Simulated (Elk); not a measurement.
# Which kernel shows the exciton? All-electron spectra of KCl (Pm-3m), part 2 of 2

Aim: the absorption spectrum of KCl (Pm-3m) from independent particles, RPA, two TDDFT kernels and the Bethe-Salpeter equation.

Elk 11.2.3 (patched build); LDA with a scissors shift, linear response and BSE, all-electron APW+lo. Known limits of the many-body steps: not at the basis limit; coarse k mesh; bindings not settled in the k mesh.

So far. Step 10 (BSE): ε(0) = 1.93, tallest peak 5.62 at 9.10 eV; lowest state 6.756 eV. Step 11 (BSE, triplet (no exchange term)): The lowest triplet lies at 6.658 eV; without spin-orbit coupling triplets are dark, so no spectrum is read.

**12. BSE, no direct term**

Level of this step: Bethe-Salpeter equation on LDA with a scissors shift, all-electron APW+lo (Elk).

Input file elk.in:

```
tasks
  185
  186
  187

xctype
  3

rgkmax
  8.5

gmaxvr
  18.0

lmaxapw
  10

lmaxo
  8

nxlo
  2

lorbcnd
  .true.

autolinengy
  .true.

tshift
  .false.

ngridk
  4 4 4

vkloff
  0.05 0.15 0.25

nempty
  10

swidth
  0.00551

scissor
  0.12228

gmaxrf
  2.5

wplot
  338 100 0
  0.0 0.6211

optcomp
  1 1
  2 2
  3 3

nvbse
  3

ncbse
  3

hdbse
  .false.

sppath
  './'

avec
  7.2550289788 0.0000000000 0.0000000000
  0.0000000000 7.2550289788 0.0000000000
  0.0000000000 0.0000000000 7.2550289788

atoms
  2
  'K.in'
  1
  0.0000000000 0.0000000000 0.0000000000
  'Cl.in'
  1
  0.5000000000 0.5000000000 0.5000000000
```

Command:

```bash
OMP_NUM_THREADS=4 elk > log
```

Numbers of over 12 decimals in the logs are rounded to 6 here.

The program printed:

```text
┌─────────────────────────────────┐
│ Elk code version 11.2.3 started │
└─────────────────────────────────┘

┌────────────────────┐
│ Current task : 185 │
└────────────────────┘

Info(writehmlbse): setting up BSE Hamiltonian matrix
Info(hmlxbse): 1 of 64 k-points
Info(hmlxbse): 2 of 64 k-points
[... further progress lines ...]

Info(writehmlbse): BSE Hamiltonian matrix written to HMLBSE.OUT

┌────────────────────┐
│ Current task : 186 │
└────────────────────┘
Info(writeevbse): diagonalising the BSE Hamiltonian matrix

Info(writeevbse):
 BSE eigenvectors and eigenvalues written to EVBSE.OUT
 BSE eigenvalues written to EIGVAL_BSE.OUT

┌────────────────────┐
│ Current task : 187 │
└────────────────────┘

Info(dielectric_bse):
 dielectric tensor written to EPSILON_BSE_ij.OUT
 for components
  i = 1, j = 1
  i = 2, j = 2
  i = 3, j = 3

┌──────────────────┐
│ Elk code stopped │
└──────────────────┘
```

The job ended after 11 s (4 threads of Arm Neoverse V1, shared host; peak memory 0.15 GiB).

ε(0) = 1.69, tallest peak 4.35 at 10.85 eV; lowest state 8.052 eV.

**13. BSE, fewer transitions**

Edit elk.in of step 12 so:

```diff
@@ -60,9 +60,6 @@
 nvbse
-  3
+  2
 
 ncbse
-  3
-
-hdbse
-  .false.
+  2
```

Command:

```bash
OMP_NUM_THREADS=4 elk > log
```

The program printed:

```text
┌─────────────────────────────────┐
│ Elk code version 11.2.3 started │
└─────────────────────────────────┘

┌────────────────────┐
│ Current task : 185 │
└────────────────────┘

Info(writehmlbse): setting up BSE Hamiltonian matrix
Info(hmlxbse): 1 of 64 k-points
Info(hmlxbse): 2 of 64 k-points
[... further progress lines ...]

Info(writehmlbse): BSE Hamiltonian matrix written to HMLBSE.OUT

┌────────────────────┐
│ Current task : 186 │
└────────────────────┘
Info(writeevbse): diagonalising the BSE Hamiltonian matrix

Info(writeevbse):
 BSE eigenvectors and eigenvalues written to EVBSE.OUT
 BSE eigenvalues written to EIGVAL_BSE.OUT

┌────────────────────┐
│ Current task : 187 │
└────────────────────┘

Info(dielectric_bse):
 dielectric tensor written to EPSILON_BSE_ij.OUT
 for components
  i = 1, j = 1
  i = 2, j = 2
  i = 3, j = 3

┌──────────────────┐
│ Elk code stopped │
└──────────────────┘
```

Wall time 30 s (4 threads); peak memory 0.14 GiB; 2.1 min of CPU time.

ε(0) = 1.64, tallest peak 3.76 at 7.65 eV; lowest state 6.836 eV.

**14. BSE, beyond Tamm-Dancoff**

Edit elk.in of step 13 so:

```diff
@@ -60,6 +60,9 @@
 nvbse
-  2
+  3
 
 ncbse
-  2
+  3
+
+bsefull
+  .true.
```

Command:

```bash
OMP_NUM_THREADS=4 elk > log
```

The program printed:

```text
┌─────────────────────────────────┐
│ Elk code version 11.2.3 started │
└─────────────────────────────────┘

┌────────────────────┐
│ Current task : 185 │
└────────────────────┘

Info(writehmlbse): setting up BSE Hamiltonian matrix
Info(hmlxbse): 1 of 64 k-points
Info(hmlxbse): 2 of 64 k-points
[... further progress lines ...]

Info(writehmlbse): BSE Hamiltonian matrix written to HMLBSE.OUT

┌────────────────────┐
│ Current task : 186 │
└────────────────────┘
Info(writeevbse): diagonalising the BSE Hamiltonian matrix

Info(writeevbse):
 BSE eigenvectors and eigenvalues written to EVBSE.OUT
 BSE eigenvalues written to EIGVAL_BSE.OUT

┌────────────────────┐
│ Current task : 187 │
└────────────────────┘

Info(dielectric_bse):
 dielectric tensor written to EPSILON_BSE_ij.OUT
 for components
  i = 1, j = 1
  i = 2, j = 2
  i = 3, j = 3

┌──────────────────┐
│ Elk code stopped │
└──────────────────┘
```

Wall time 74 s (4 threads); peak memory 0.18 GiB.

ε(0) = 1.93, tallest peak 5.67 at 9.10 eV; lowest state 6.756 eV.

**15. BSE, more valence bands than there are**

Edit elk.in of step 14 so:

```diff
@@ -60,3 +60,3 @@
 nvbse
-  3
+  200
 
@@ -64,5 +64,2 @@
   3
-
-bsefull
-  .true.
```

Command:

```bash
OMP_NUM_THREADS=4 elk > log
```

The program printed:

```text
┌─────────────────────────────────┐
│ Elk code version 11.2.3 started │
└─────────────────────────────────┘

┌────────────────────┐
│ Current task : 185 │
└────────────────────┘

Error(genidxbse): not enough valence states, reduce nvbse
```

It took 0.33 s on 4 threads; peak memory 0.11 GiB.

The run stopped with an error after 0.33 s.

The program's words: Error(genidxbse): not enough valence states, reduce nvbse

The fault put into this input: more valence bands than there are.

**16. The spectra together**

All on the shifted 4×4×4 mesh, broadened by 0.15 eV. Times are wall times on 4 threads of Arm Neoverse V1, shared host, good to a factor of about two. BSE times leave out the screening step.

| level | ε(0) | tallest peak (eV) | height | lowest state (eV) | binding (eV) | time |
| --- | --- | --- | --- | --- | --- | --- |
| independent particles | 2.44 | 10.70 | 5.58 | - | - | 1.4 s |
| RPA with local fields | 2.16 | 10.75 | 4.00 | - | - | 4 s |
| bootstrap kernel | 2.57 | 10.35 | 5.60 | - | - | 4.2 s |
| adiabatic LDA kernel | 2.27 | 10.75 | 4.33 | - | - | 6 s |
| BSE | 1.93 | 9.10 | 5.62 | 6.756 | 1.288 | 44 s |
| BSE, triplet (no exchange term) | - | - | - | 6.658 | 1.386 | 34 s |
| BSE, no direct term | 1.69 | 10.85 | 4.35 | 8.052 | -0.008 | 11 s |
| BSE, fewer transitions | 1.64 | 7.65 | 3.76 | 6.836 | 1.208 | 30 s |
| BSE, beyond Tamm-Dancoff | 1.93 | 9.10 | 5.67 | 6.756 | 1.288 | 74 s |

**17. Results**

```json
{
  "LDA gap": "4.36 eV",
  "TB09 gap": "7.75 eV (loop not fully converged; the shift rests on it)",
  "lowest exciton, BSE": "6.76 eV (not settled in the k mesh)",
  "kernel nearest to BSE": "bootstrap kernel"
}
```

**Reading.** Judged by the weight under ε₂ up to 1 eV above the direct gap, bootstrap kernel comes nearest to BSE (44 % of it); the others hold 13 % (independent particles), 12 % (adiabatic LDA kernel) and 12 % (RPA with local fields). BSE puts the lowest exciton at 6.76 eV, 1.29 eV under the least direct gap on this mesh; one mesh cell's Coulomb term is 1.23 eV, so the binding is not shown settled. Local fields lower ε(0) from 2.44 to 2.16. BSE gives 1.93 from its narrow window of bands, against 1.69 without the direct term. No kernel puts its tallest peak under the direct gap; smaller peaks under it are not judged by this test. The variant «triplet (no exchange term)» moves the lowest state by −0.099 eV. The variant «no direct term» moves the lowest state by +1.296 eV. The variant «fewer transitions» moves the lowest state by +0.080 eV. The variant «beyond Tamm-Dancoff» moves the lowest state by under 1 meV. The mesh is coarse, so peak shapes are jagged and only trends between levels carry over. The shifted mesh breaks the symmetry, so axes that should agree can differ.

[Paths, hosts, dates, memory and timing lines, banners, echoed tables and standing remarks are left out of the program output.]

[Logs are printed without paths, hosts, clocks, repeated set-up lines and the standing remarks that a program may print on its own settings, such as how far it seeks lower states.]

[Runs of the session that timed out or met a known fault of the program may be left out.]

[Hosts, paths, dates, database ids (printed as entryN), source tags and the programs' standing remarks are cut or masked in the printed files.]
